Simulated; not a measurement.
# ZnS (F-43m): V_S-H, q = +1, part 2 of 2

Aim: the structure, spin and electronic states of V_S-H in ZnS (F-43m) with charge +1. The model is a cell of 54 host atoms with 1 S taken out and 1 H put in.

Plane-wave PAW DFT, r2SCAN; relaxation and single points of a defect supercell at fixed charge in a uniform background.

So far. Step 2 (Geometry, r2SCAN): Neighbours of the added atoms: H54: Zn34 1.65, Zn32 2.79, Zn28 2.83 Å.

## (3) Single point

Level of this step: plane-wave PAW DFT, r2SCAN; single point of a charged defect supercell on the structure relaxed with r2SCAN; PAW set soft_1.

The relaxed structure is kept and the sampling changed to a 2×2×2 shifted mesh. This run also reports how far each state near the gap is spread.

The sampling is now a 2×2×2 shifted mesh.

Contents of qp1.point/input.yaml:

```yaml
crystal:
  checkpoint: "../qp1.relax.run"
  host: checkpoint
total_charge: 1
basis:
  ecutwfc: 500
  xc_grid: 2
hamiltonian:
  xc: r2scan
  pseudopotentials: { kind: paw, paw: { folder: soft_1 } }
kpoints:
  mp_grid: { grid: [2, 2, 2], shift: [0.5, 0.5, 0.5] }
scf:
  occupations: { method: fermi_dirac, width: 0.01 }
  max_iter: 100
output:
  forces: true
  eigenvalues: true
  charged_corrections:
    epsilon: 6.09
    static_epsilon: 9.21
    defect_position: [0.25, 0.583333, 0.583333]
  eigenstates: { localisation: true }
  populations: true
  band_densities: [{ bands: [v1, v1] }, { bands: [c1, c1] }]
  write_density: true
  write_potential: true
  volumetric_format: npy
  elf: true
checkpoint:
  read: "../qp1.relax.run"
  write: "../qp1.point.run"
  compress: false
  write_wavefunctions: false
  write_every: 100000
```

On the command line:

```sh
$ dft run input.yaml --threads 4 --pin off --max-ram 15073MiB --backend cpu --events-out ev --progress --plain --runs-dir out
```

Numbers of over 12 decimals in the logs are rounded to 6 here.

Output:

```text
[...]
crystal.checkpoint: the structure is that of <dir>, a `relax` run, at its step 7: its result, under r2scan at a charge of 1 e; 54 atoms read, 0 with a starting moment; crystal.structure_sha256 for this input is
[...]
Crystal: 54 atoms, lattice volume = 1057.178 Å³
Basis set: ecut = 500 eV, 26813 PW (Γ), exchange–correlation on 180×180×180 points (8 copies of the dense FFT grid, shifted against one another)
Bands: 294, of which v1, the nominal top of the filled ones, is band 240 counted from 1 (239 counted from 0)
Symmetry: 1 space group operations
[...]
k-points: 4 of 8 (time reversal used)
[...]
SCF iter   8: F=-113416.699887 eV  HF=-113416.699887 eV  |F-HF|=1.62e-8  |Δ(HF+E_count)|=   1.88e-7  Δρ=1.97e-6  dr2=4.20e-8  dr2_τ=7.88e-10  ethr=2.08e-11  ⟨swp⟩=18.2  Hψ=12112  notcnv=0
SCF 1 converged in 8 iterations: F = -113416.699887 eV  dr2 = 4.20e-8
[...]
SCF converged after 8 iterations
Free energy (F): -113416.699887 eV
[...]
Internal energy: -113416.699887 eV  (E = F + TS)
E sigma→0 (E₀):  -113416.699887 eV
Fermi energy:    6.874315 eV
[...]
--- Forces (eV/Å), atoms counted from 1 ---
  atom   1  Zn     0.02585321     0.02302531     0.02246658
  atom   2  S     -0.03336009    -0.02641035    -0.02517827
  [... 5 atoms left out ...]
  atom   8  S     -0.00513684    -0.01321755    -0.02898539
  [... 2 atoms left out ...]
  atom  11  S     -0.02920111    -0.02881996    -0.00523306
  [... 3 atoms left out ...]
  atom  15  S     -0.03025821    -0.00622347    -0.02781531
  atom  16  Zn     0.04351945    -0.01616945    -0.01385091
  [... 10 atoms left out ...]
  atom  27  S     -0.00678630    -0.02590258    -0.02887213
  atom  28  Zn    -0.01704232     0.04387350    -0.01192338
  [... 3 atoms left out ...]
  atom  32  Zn    -0.01306179    -0.01354091     0.04137283
  [... 1 atom left out ...]
  atom  34  Zn    -0.01018159    -0.01092584    -0.00996155
  [... 10 atoms left out ...]
  atom  45  S     -0.02866240    -0.00760628    -0.01043122
  [... 8 atoms left out ...]
  atom  54  H      0.04112682     0.04011128     0.04019419
  max |Σ_I F_I| component: 1.65e-3 eV/Å
--- Charged-cell corrections in eV (Makov–Payne, q = +1.000 e, ε = 6.090 of the electrons, 9.210 with the ions) ---
[...]
E_corr1          = +0.335193  (monopole, q²α_M/2εL)
  F Makov-Payne    = n/a  (the rows are of the electrons' constant alone; dft place-levels tells what screens the charge)
[...]
--- Band table (eV) ---
[...]
[... further k-points left out ...]
--- Löwdin populations: 54 sites ---
  site symbol       q [e]
     0     Zn     10.6710
     1      S      7.1240
  [... 5 atoms left out ...]
     7      S      7.1161
  [... 2 atoms left out ...]
    10      S      7.1250
  [... 3 atoms left out ...]
    14      S      7.1256
    15     Zn     10.6983
  [... 10 atoms left out ...]
    26      S      7.1256
    27     Zn     10.6983
  [... 3 atoms left out ...]
    31     Zn     10.6978
  [... 1 atom left out ...]
    33     Zn     10.7093
  [... 10 atoms left out ...]
    44      S      7.1161
  [... 8 atoms left out ...]
    53      H      1.5866
  spilling = 0.010375 (of n_electrons = 480.000000)
--- Band densities, each state counted as filled ---
  window                                       electrons  max residual (eV)  cut levels
  bands: [v1, v1]                               2.000000             1.7e-9           1
  bands: [c1, c1]                               2.000000             9.8e-5           0
```

The job ended after 2.8 min (4 threads of Arm Neoverse V2, shared host; peak memory 7 GiB; 11 min of CPU time).

Under r2SCAN at a 2×2×2 shifted mesh the largest force component on this structure is 0.05 eV/Å.

From eigenstates.tsv, first k-point; energies on the run's zero. The participation number counts the atoms that a state is spread over, of 54; bands count from 0.

```csv
spin,band,energy (eV),occupation,participation,largest share on,share
both,234,4.715,2.00,36.2,S11,0.04
both,235,4.852,2.00,42.2,S35,0.05
both,236,4.892,2.00,38.1,S15,0.05
both,237,4.893,2.00,38.1,S11,0.05
both,238,5.301,2.00,34.0,S23,0.05
both,239,5.301,2.00,33.9,S31,0.05
both,240,8.440,0.00,36.6,H54,0.07
both,241,8.876,0.00,32.4,H54,0.07
both,242,9.350,0.00,13.8,Zn32,0.20
both,243,9.363,0.00,13.7,Zn16,0.16
both,244,9.367,0.00,48.8,Zn44,0.03
```

Under r2SCAN at the first k-point of a 2×2×2 shifted mesh, the highest filled state is spread over 34 of 54 atoms, and the lowest empty one, 3.14 eV above it, is spread over 37 of 54 atoms.

Löwdin populations of the atoms near the centre, and their excess over far atoms of the same element, which can also hold differences between inequivalent host sites (the log counts sites from 0):

```csv
atom,distance from the centre (Å),electrons,excess
H54,0.41,1.587,-
Zn34,2.06,10.709,0.036
Zn32,2.65,10.698,0.024
Zn16,2.66,10.698,0.025
Zn28,2.67,10.698,0.025
S15,3.77,7.126,0.000
S11,3.77,7.125,0.000
S27,3.77,7.126,0.000
```

Smooth density of the highest filled band in the ac plane at fractional y = 0.583, through the centre, with atoms of S and H within 0.45 Å of it.

Ten steps, logarithmic in the rise over the least value, from '_' (0.00 × 1e-2 Å⁻³) to '@' (1.37 × 1e-2 Å⁻³), each cell a mean:
```
..--==++##@@@@%%**==--::::--++##@@@@%%**==::::::::==**####++==::
--....==**%%@@%%==####==::..--++##%%**==##**--....--++##**::==++
**==....--++**++**@@@@##++::..::==++**%%@@%%**--....::==++++**##
**++--..__::--++##@@@@%%**--..__::==**%%@@%%##++::____::--++**##
++==--..____..--++######++--..____..--++####**==::______..--==++
==----::......::--======--::::::::....::--====--............::--
----::::........::::----::::==++++++--..::====::..--==++==::..--
::::::....____....::==++----++##%%%%##++::--++--::==**####**--..
::........__________..------++##@@@@@@**==..::::::==##%%@@##++--
==::....______________..::::==**##%%++++**==::__..--++####====++
**==::..________________....::--==++##@@@@##++::____::==++**%%%%
##++--..__________________......::==##@@@@%%**==..____::==##%%@@
**++--..____________..........____::++**####**==::______::==**##
==--::..................::::::::..__::--++++++--::..::......--==
++==----======--::..::::::----====--::..--++**==--==++++==::..--
==++====**####**==::..------==++****++--..==**++==**##%%%%**--::
::::--==**%%@@%%++==--..----==++######++--..::--==**%%@@@@%%**==
++::..::++##%%##--****==::..::==****==--++==::..--++##%%%%++**##
%%++::__::==++++**%%%%##==::..::--==++**##**==....::==++****@@@@
%%**==..__..::==**%%%%##++::____..--++**####++--..__..--++##@@@@
##**==..______..--++**++==::______..::==++++==::______..--++**##
++==--........__..::----::....::::......::--::..________..::==++
++++======++==::....--==::::==++++++--....====::..::----::....--
++**++++**####**--..::++==--++##%%%%**==::--++==::==++**++==::::
```
Columns run along a (11.4 Å), rows up along c (11.4 Å). Atoms in or near the plane, at fractional coordinates: S at (0.25, 0.25), S at (0.25, 0.91), S at (0.59, 0.25), S at (0.58, 0.59), S at (0.58, 0.92), S at (0.92, 0.25), S at (0.92, 0.58), S at (0.92, 0.92), H at (0.27, 0.60).

Smooth density of the lowest empty band in the ac plane at fractional y = 0.583, through the centre, with atoms of S and H within 0.45 Å of it.

Values in units of 1e-2 Å⁻³, 13 rows by 16 columns, each cell a mean:
```
0.0 0.1 0.1 0.4 0.5 0.2 0.2 0.1 0.2 0.2 0.1 0.3 0.2 0.2 0.3 0.3
0.1 0.1 0.1 0.3 0.5 0.5 0.0 0.0 0.1 0.2 0.2 0.0 0.0 0.3 1.6 0.7
0.7 0.6 0.3 0.3 0.2 0.1 0.0 0.0 0.0 0.1 0.1 0.1 0.0 0.0 0.1 0.2
2.5 2.3 1.0 0.6 0.9 0.6 0.3 0.0 0.1 0.1 0.3 0.3 0.1 0.1 0.1 0.8
1.7 2.6 1.5 0.8 1.5 1.1 0.7 0.2 0.5 0.5 0.2 0.5 0.4 0.3 1.1 0.5
0.2 0.9 0.9 0.6 1.1 1.0 0.6 0.3 0.2 0.4 0.4 0.2 0.4 0.5 0.4 0.8
0.1 0.1 0.4 0.7 1.2 1.3 0.8 0.3 0.1 0.1 0.1 0.1 0.2 0.2 0.2 0.2
0.1 0.1 0.1 0.5 1.8 3.2 2.3 0.7 0.1 0.1 0.1 0.1 0.1 0.1 0.1 0.1
0.1 0.1 0.1 0.4 0.5 1.7 2.1 0.6 0.2 0.2 0.1 0.1 0.1 0.1 0.1 0.1
0.1 0.1 0.1 0.5 1.1 0.6 0.3 0.1 1.3 0.8 0.2 0.1 0.1 0.1 0.2 0.3
0.0 0.1 0.2 0.5 0.5 0.5 0.1 0.0 0.5 0.7 0.2 0.4 0.3 0.1 0.1 0.2
0.1 0.1 0.1 0.3 0.6 0.3 0.1 0.0 0.0 0.1 0.5 1.0 0.7 0.3 0.1 0.1
0.1 0.1 0.1 0.2 0.4 0.5 0.3 0.1 0.1 0.1 0.4 0.8 0.9 0.4 0.1 0.1
```
Columns run along a (11.4 Å), rows up along c (11.4 Å). Atoms in or near the plane, at fractional coordinates: S at (0.25, 0.25), S at (0.25, 0.91), S at (0.59, 0.25), S at (0.58, 0.59), S at (0.58, 0.92), S at (0.92, 0.25), S at (0.92, 0.58), S at (0.92, 0.92), H at (0.27, 0.60).

ELF in the ac plane at fractional y = 0.583, through the centre, with atoms of S and H within 0.45 Å of it. It is the smooth field of the valence electrons, not physical close to the nuclei.

Values in units of 1e-1, 13 rows by 16 columns, each cell a mean:
```
3.9 1.8 7.2 5.8 6.0 5.2 1.7 5.1 7.2 4.3 6.9 2.4 2.9 8.1 4.0 6.9
7.3 1.9 3.9 6.5 4.3 7.8 3.5 2.0 6.7 4.8 7.2 5.5 1.2 5.3 5.8 5.9
5.7 2.1 0.4 3.2 5.9 6.2 2.9 0.3 1.5 4.7 5.8 4.1 0.7 0.8 3.5 5.5
1.6 1.0 1.4 4.1 2.0 1.4 1.4 3.3 4.7 3.0 1.5 1.4 2.1 4.4 3.7 1.9
2.8 1.0 2.6 9.6 7.8 2.5 1.5 5.9 7.5 6.7 4.9 1.6 3.2 8.2 6.2 6.6
7.0 2.2 0.8 7.4 9.9 8.4 2.6 3.9 6.9 2.4 7.2 4.2 1.9 7.1 3.6 5.0
6.8 2.1 0.2 0.8 3.3 4.4 1.7 0.5 3.5 7.0 7.6 4.8 0.6 1.8 5.9 7.7
1.9 1.3 2.3 3.1 1.7 1.0 1.1 2.4 2.6 2.0 1.9 1.7 1.4 2.4 2.1 1.9
1.7 1.9 7.0 7.6 6.6 2.4 1.6 5.4 7.8 7.1 3.5 1.5 3.0 7.8 7.3 4.9
5.5 1.7 6.6 4.8 3.5 6.8 2.2 4.1 7.0 2.1 7.2 3.7 2.5 7.8 2.7 5.7
7.2 2.0 2.0 6.5 7.1 7.9 3.6 1.0 5.0 7.0 7.9 5.8 0.9 3.6 6.9 7.4
3.1 1.3 0.7 1.4 3.2 3.5 1.9 0.7 1.1 2.5 3.4 2.6 0.9 0.9 2.0 3.4
1.5 1.7 5.3 6.0 3.7 1.5 1.5 4.4 6.7 5.3 2.0 1.5 2.7 6.7 6.2 3.0
```
Columns run along a (11.4 Å), rows up along c (11.4 Å). Atoms in or near the plane, at fractional coordinates: S at (0.25, 0.25), S at (0.25, 0.91), S at (0.59, 0.25), S at (0.58, 0.59), S at (0.58, 0.92), S at (0.92, 0.25), S at (0.92, 0.58), S at (0.92, 0.92), H at (0.27, 0.60).

From the caveats of place-levels on the r2SCAN run of this state at a 2×2×2 shifted mesh, each cut to its opening words:

- charge +1: it parts from the run at its places by a charge that spreads by about 1.9 Å along one vector (1.6 Å or more is wide), by its potential at epsilon 6.09, taken [...]
- charge +1: its alignment with the host at atomic sites is doubtful: the mean over the far sites moves by -0.0739 eV from their farther parts to their nearer, more than [...]

## (4) Outcome

* charge: +1
* total moment: none, the run has no spin polarisation
* energy gained in the first finished relaxation of this state as set up: 1.09 eV, from the start as set up
* largest displacement from the places given at the start: 0.33 Å
* atoms nearest to the centre: H 0.41, Zn 2.06, Zn 2.65, Zn 2.66, Zn 2.67, S 3.77, S 3.77, S 3.77, S 3.80, S 3.80, S 3.80, S 3.81, S 3.82, S 3.82 Å
* highest filled state at the first k-point: spread over 34 of 54 atoms
* lowest empty state at the first k-point: 3.14 eV above it, spread over 37 of 54 atoms

What this shows: At charge +1 the cell relaxes by 1.09 eV from its start (a figure that depends in part on that start) in its first finished relaxation; after the last one (r2SCAN) atoms stand up to 0.33 Å from the places given at the start; at the first k-point the highest filled state is spread over 34 of 54 atoms and the lowest empty one lies 3.14 eV above it. place-levels (r2SCAN) holds charge +1 at 0 μB (lowest) and 2 μB (2.59 eV over the lowest), and puts (+2/+1) at 0.00 eV (with band filling) and (+1/0) at 2.30 eV above the valence top, with a gap of 2.70 eV. The energy fell by 1.093 eV from the randomly displaced start; against the sites as typed, Zn16 ends farthest off, by 0.33 Å, once the mean shift is taken out. Against a neutral run at the same places, place-levels reads the difference in charge as wide (1.85 Å where it is widest against the cell, wide from 1.62 Å); the carrier so read can be that of either run. Keep in mind: r2SCAN makes the gap too small and tends to spread out bound carriers.

[Logs are printed without paths, hosts, clocks, repeated set-up lines and the standing remarks that a program may print on its own settings, such as how far it seeks lower states.]

[Hosts, paths, dates, database ids (printed as entryN), source tags and the programs' standing remarks are cut or masked in the printed files.]

[A defect's name tells the site on which it was built; relaxed atoms can leave that site.]

[For some hosts the program warned that the k-mesh of the response run may be too coarse for force constants and the static dielectric constant; such warnings are not shown here.]
